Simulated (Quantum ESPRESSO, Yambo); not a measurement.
# Quasiparticle gap of P2Ru (Pnnm) in Yambo, part 3 of 3

Aim: the G0W0 gap of P2Ru (Pnnm) on LDA, step by step.

Quantum ESPRESSO 7.5 and Yambo 5.3.0; LDA and many-body steps on it, plane waves. Known limits of the many-body steps: not at the basis limit; no spin polarisation; d states lean on the start; no spin-orbit coupling; coarse k mesh.

So far. Step 3 (Bands along the symmetry lines): The gap is 0.461 eV, as in the run before at this level. Step 4 (Empty states on the mesh, 4×4×6 mesh, 153 bands): On this mesh the gap is 0.548 eV. The earlier step found 0.461 eV, so this mesh misses an edge.

### 6. Screening and self-energy, 4×4×6 mesh, 153 bands, screening to 122.5 eV

Now the one-shot GW correction: screening in the RPA, then the self-energy of the levels asked for.

This step: G0W0 on LDA, plane waves, norm-conserving pseudopotentials.

gw1.in

```
HF_and_locXC
gw0
dyson
ppa
em1d
rim_cut
RandQpts= 1000000
RandGvec= 1 RL
EXXRLvcs= 80 Ry
VXCRLvcs= 320 Ry
Chimod= "HARTREE"
% BndsRnXp
 1 | 153 |
%
NGsBlkXp= 9 Ry
% LongDrXp
 1 | 1 | 1 |
%
% GbndRnge
 1 | 153 |
%
DysSolver= "n"
ExtendOut
PPAPntXp= 27.21138 eV
% QPkrange
 12 | 12 | 25 | 28 |
 2 | 2 | 25 | 28 |
 6 | 6 | 25 | 28 |
 1 | 1 | 25 | 28 |
%
```

Run with:

```sh
OMP_NUM_THREADS=2 mpirun -n 8 yambo -F gw1.in -J gw1 -C gw1 > gw1.log
```

The log of the run:

```text
 Yambo, version 5.3.0

 [02] CORE Variables Setup
 =========================

  [... cell, symmetries and grids as in the set-up ...]

  [02.05] Energies & Occupations
  ==============================

  [X] === General ===
  [X] Electronic Temperature                        :  0.000000  0.000000 [eV K]
  [X] Bosonic    Temperature                        :  0.000000  0.000000 [eV K]
  [X] Finite Temperature mode                       : no
  [X] El. density                                   :  0.60083E+24 [cm-3]
  [X] Fermi Level                                   :  13.70514 [eV]

  [X] === Gaps and Widths ===
  [X] Conduction Band Min                           :  0.548228 [eV]
  [X] Valence Band Max                              :  0.000000 [eV]
  [X] Filled Bands                                  :  26
  [X] Empty Bands                                   :   27  153
  [X] Direct Gap                                    :  1.178833 [eV]
  [X] Direct Gap localized at k                     :   6
  [X] Indirect Gap                                  :  0.548228 [eV]
  [X] Indirect Gap between kpts                     :  12   2
  [X] Last valence band width                       :  1.302964 [eV]
  [X] 1st conduction band width                     :  3.265674 [eV]

 [03] Transferred momenta grid and indexing
 ==========================================

 IBZ Q-points                                      :   40
 BZ  Q-points                                      :   96

 K/Q-points units:
 rlu = crystal or reduced units; cc = cartesian coordinates; iku = interal k-units

 Q [ 1]         [rlu]:  0.000000  0.000000  0.000000
 Q [ 2]         [rlu]:  0.000000  0.000000  0.166667
 Q [ 3]         [rlu]:  0.000000  0.000000  0.333333
 Q [ 4]         [rlu]:  0.000000  0.000000 -0.500000
 Q [ 5]         [rlu]:  0.000000  0.250000  0.000000
 Q [ 6]         [rlu]:  0.000000  0.250000  0.166667
 Q [ 7]         [rlu]:  0.000000  0.250000  0.333333
 Q [ 8]         [rlu]:  0.000000  0.250000 -0.500000
 Q [ 9]         [rlu]:  0.000000 -0.500000  0.000000
 Q [10]         [rlu]:  0.000000 -0.500000  0.166667
     [... 28 further rows ...]
 Q [39]         [rlu]: -0.250000  0.250000 -0.333333
 Q [40]         [rlu]: -0.250000  0.250000  0.500000

 [04] Coloumb potential Random Integration (RIM)
 ===============================================

  [04.01] RIM initialization
  ==========================

  * Diagonal components only detected *

  8 x (sBL volume)        :  0.035392 [a.u.]
  sBZ random points       :  1000000
  Points outside the sBZ  :   7992674
  RL volume               :  0.424710 [a.u.]
  Integrated volume       :  0.425099 [a.u.]

  [04.02] RIM integrals
  =====================

  Gamma point sphere radius             :  0.059555 [a.u.]
  Points outside the sphere             :   799819
  [Int_sBZ(q=0) 1/q^2]*(Vol_sBZ)^(-1/3) =:  7.613287
                                 should be <:  7.795600

  Summary of Coulomb integrals for non-metallic bands |Q|[au] RIM/Bare

  Q [1] 0.100000E-4 0.976613 * Q [5] 0.141090 0.949420
  Q [13] 0.162448 1.036057 * Q [2] 0.193024 1.134640
  Q [17] 0.215164 1.022078 * Q [37] 0.215164 1.022974
  Q [6] 0.239091 1.066289 * Q [14] 0.252285 1.073107
  Q [9] 0.282179 0.994224 * Q [18] 0.289057 1.042090
  Q [38] 0.289057 1.041773 * Q [25] 0.324896 1.016038
  Q [21] 0.325599 1.003193 * Q [10] 0.341882 1.014980
  Q [29] 0.354208 1.012226 * Q [26] 0.377910 1.021752
  Q [22] 0.378514 1.013352 * Q [3] 0.386048 1.037103
  Q [30] 0.403388 1.016892 * Q [7] 0.411023 1.029293
[...]
Q [4] 0.579072 1.016964 * Q [8] 0.596013 1.015097
  Q [16] 0.601427 1.015171 * Q [40] 0.617754 1.013944
  Q [20] 0.617754 1.013598 * Q [12] 0.644166 1.011532
  Q [28] 0.663990 1.011416 * Q [24] 0.664334 1.010580
  Q [32] 0.678814 1.010426 * Q [36] 0.721462 1.008504

 [05] Dipoles
 ============

  [05.01] Setup: observables and procedures
  =========================================

  [WARNING] [x,Vnl] slows the Dipoles computation. To neglect it rename the ns.kb_pp file

 [06] Dynamic Dielectric Matrix (PPA)
 ====================================

 [SLK-Inversion]  Pools        :  2
 [SLK-Inversion]  BLACS grid   :  2  2

 [WR./gw1//ndb.pp]---------------------------------------------------------------
  Brillouin Zone Q/K grids (IBZ/BZ)                :   40   96   40   96
  RL vectors                                       :   8787 [WF]
  Coulomb cutoff potential                         : none
  Electronic Temperature                           :  0.000000 [K]
  Bosonic    Temperature                           :  0.000000 [K]
  PPA    diel. fun.  energies                      : Slater exchange(X)+Perdew & Wang(C)
  wavefunctions                                    : Slater exchange(X)+Perdew & Wang(C)
  Global Gauge                                     : length
  X matrix size                                    :  275
  X band range                                     :    1  153
  X e/h energy range                               : -1.000000 -1.000000 [eV]
  X Time ordering                                  : R
  X Hxc Kernel                                     : HARTREE
  X Drude frequency                                :  0.000000  0.000000
  X poles                                          :  100.0000 [o/o]
  RL vectors in the sum                            :   8787
  [r,Vnl] included                                 : yes
  Field direction                                  :  0.577350E-5  0.577350E-5  0.577350E-5
  BZ energy Double Grid                            : no
  BZ energy DbGd points                            : 0
  BZ Q point size factor                           : -1.000000
  X Optical Averaged directions                    : none

 [07] Local Exchange-Correlation + Non-Local Fock
 ================================================

 [VXC] Plane waves :   56515
 [EXS] Plane waves :   7051

 QP @ state[ 1 ] K range:  1  2
 QP @ state[ 1 ] b range:  25  28
 QP @ state[ 2 ] K range:   6   6
 QP @ state[ 2 ] b range:  25  28
 QP @ state[ 3 ] K range:  12  12
 QP @ state[ 3 ] b range:  25  28

 [xc] Functional : Slater exchange(X)+Perdew & Wang(C)
 [xc] LIBXC used to calculate xc functional
  PP Number of Atomic Species                      :  2
  NLCC RL compoments                               :   56515
  PP Number of Atomic Species                      :  2
  NLCC RL compoments                               :   56515

 [xc] E_xc :  -26.95435 [Ha]
      E_xc :  -53.90870 [Ry]

  Local XC kind (lXC) : Slater exchange(X)+Perdew & Wang(C)
  Non-Local XC kind (nlXC) : Hartree-Fock

  Corrections @ K [1] :  [eV]
 <25|nlXC|25> = -23.67550 -0.13463E-17 <25|lXC|25> = -20.31744  0.000000
 <26|nlXC|26> = -24.12420  0.23843E-16 <26|lXC|26> = -20.76052  0.37763E-15
 <27|nlXC|27> = -8.988761 -0.13327E-17 <27|lXC|27> = -12.39179  0.000000
 <28|nlXC|28> = -8.180889  0.36050E-18 <28|lXC|28> = -12.53329  0.000000

  Corrections @ K [2] :  [eV]
 <25|nlXC|25> = -21.27775 -0.25915E-18 <25|lXC|25> = -18.69262  0.37763E-15
 <26|nlXC|26> = -22.33937 -0.11538E-16 <26|lXC|26> = -19.07912  0.18882E-15
 <27|nlXC|27> = -13.36509  0.11195E-17 <27|lXC|27> = -16.21555  0.000000
 <28|nlXC|28> = -9.744945  0.74167E-18 <28|lXC|28> = -13.41506  0.23602E-16

  Corrections @ K [6] :  [eV]
 <25|nlXC|25> = -15.96664  0.39891E-17 <25|lXC|25> = -14.07908  0.14161E-15
 <26|nlXC|26> = -21.42513 -0.57054E-17 <26|lXC|26> = -18.80146 -0.75527E-15
 <27|nlXC|27> = -13.33744  0.10019E-17 <27|lXC|27> = -16.25719  0.94408E-16
 <28|nlXC|28> = -11.02829 -0.30681E-18 <28|lXC|28> = -14.51999  0.52367E-16

  Corrections @ K [12] :  [eV]
 <25|nlXC|25> = -14.77300 -0.82485E-17 <25|lXC|25> = -13.24685 -0.94408E-16
 <26|nlXC|26> = -14.77257  0.80244E-17 <26|lXC|26> = -13.24685 -0.11801E-16
 <27|nlXC|27> = -15.80385 -0.27694E-19 <27|lXC|27> = -19.93322 -0.18882E-15
 <28|nlXC|28> = -15.80468  0.10281E-17 <28|lXC|28> = -19.93311 -0.35403E-16

 [08] Dyson equation: Newton solver
 ==================================

  [08.01] G0W0 (W PPA)
  ====================

  [  GW  ] Bands range     :    1  153
  [GW/PPA] G damping       :  0.100000 [eV]

  QP @ state[ 1 ] K range:  1  2
  QP @ state[ 1 ] b range:  25  28
  QP @ state[ 2 ] K range:   6   6
  QP @ state[ 2 ] b range:  25  28
  QP @ state[ 3 ] K range:  12  12
  QP @ state[ 3 ] b range:  25  28

   Sc/G bands                                       :    1  153
   Sc/G damping                                     :  0.100000 ev
   Sc bands terminator                              : no
   Sx RL components                                 :   7051

   QP @ state[ 1 ] K range                          :  1  2
   QP @ state[ 1 ] b range                          :  25  28
   QP @ state[ 2 ] K range                          :   6   6
   QP @ state[ 2 ] b range                          :  25  28
   QP @ state[ 3 ] K range                          :  12  12
   QP @ state[ 3 ] b range                          :  25  28
   GF energies kind                                 : Slater exchange(X)+Perdew & Wang(C)
   GF WF`s kind                                     : Slater exchange(X)+Perdew & Wang(C)
   Xs energies kind                                 : Slater exchange(X)+Perdew & Wang(C)
   Xs WF`s kind                                     : Slater exchange(X)+Perdew & Wang(C)

 [11] Game Over & Game summary
```

Numbers from this step:

```yaml
g0w0_gap_on_the_mesh: 0.6865 eV
starting_gap_on_the_mesh: 0.5482 eV
k_of_the_valence_top: 0, 0, 0
k_of_the_conduction_bottom: 0, 0, 0.1667
least_direct_g0w0_gap_on_the_computed_points: 1.230 eV
z_at_the_valence_top: 0.7659
z_at_the_conduction_bottom: 0.7830
```

The gap on the mesh goes from 0.55 eV to 0.69 eV, a correction of +0.14 eV. The start differs from the 0.46 eV found before because the two sample other k points.

Limits: finite bands, cutoff and mesh; no spin polarisation; d states lean on the start; no spin-orbit coupling; coarse k mesh. v1 is the top filled band, c1 the lowest empty one. Levels before and after the correction, in eV, zero at the valence-band top of each column:

```
           conduction bottom  valence top
Kohn-Sham               0.55         0.00
     G0W0               0.69         0.00
```

```csv
,level,energy (eV)
Kohn-Sham,Γ v2,-0.532
Kohn-Sham,Γ v1,-0.266
Kohn-Sham,Γ c1,1.566
Kohn-Sham,Γ c2,3.077
Kohn-Sham,(0 0 0.167) v2,-1.147
Kohn-Sham,(0 0 0.167) v1,-0.677
Kohn-Sham,(0 0 0.167) c1,0.548
Kohn-Sham,(0 0 0.167) c2,1.422
G0W0,Γ v2,-0.294
G0W0,Γ v1,0.000
G0W0,Γ c1,1.319
G0W0,Γ c2,2.857
G0W0,(0 0 0.167) v2,-0.993
G0W0,(0 0 0.167) v1,-0.575
G0W0,(0 0 0.167) c1,0.686
G0W0,(0 0 0.167) c2,1.314
```

### 7. Where the time went

Times are wall times on the hardware named with each run, good to a factor of about two.

| step | time | memory (GiB) |
| --- | --- | --- |
| ground state | 17 s | 1.2 |
| bands along the symmetry lines | 11 s | 1.3 |
| empty states on the mesh | 39 s | 1.1 |

### 8. Results

```json
{
 "LDA gap": "0.46 eV, indirect",
 "G0W0 gap on the mesh": "0.69 eV",
 "G0W0 gap over the zone (rigid shift)": "0.60 eV",
 "GW settings": "4×4×6 mesh, 153 bands, screening to 122.5 eV, Godby-Needs plasmon pole",
 "known limits": "not at the basis limit; no spin polarisation; d states lean on the start; no spin-orbit coupling; coarse k mesh"
}
```

**Reading.** G0W0 moves the gap on the mesh from 0.55 eV to 0.69 eV (+0.14 eV), with Z of 0.77 and 0.78 at the edges. The mesh misses the band edges by 0.09 eV in all; a rigid shift gives 0.60 eV for the zone. The dearest step here is «screening and self-energy». Bands and cutoff are finite, so the gap is not at the basis limit. The miss can reach some tenths of an eV and take either sign; the mesh is an error of its own. A denser mesh or path gives a starting gap of 0.46 eV: the GW mesh misses a band edge, so its gaps are not the fundamental one. The 4×4×6 mesh is coarse for this cell, which bears on the long-range parts of exchange and screening. The runs have no spin polarisation. For a closed low-spin shell that is the natural state; where a d or f shell is open it is a constraint, and the gap is then not the crystal's own. With d states at the gap, one-shot GW leans hard on its start. The many-body steps are scalar-relativistic: spin-orbit coupling is not in them.

[Paths, hosts, dates, memory and timing lines, banners, echoed tables and standing remarks are left out of the program output.]

[Logs are printed without paths, hosts, clocks, repeated set-up lines and the standing remarks that a program may print on its own settings, such as how far it seeks lower states.]

[Runs of the session that timed out or met a known fault of the program may be left out.]

[Hosts, paths, dates, database ids (printed as entryN), source tags and the programs' standing remarks are cut or masked in the printed files.]
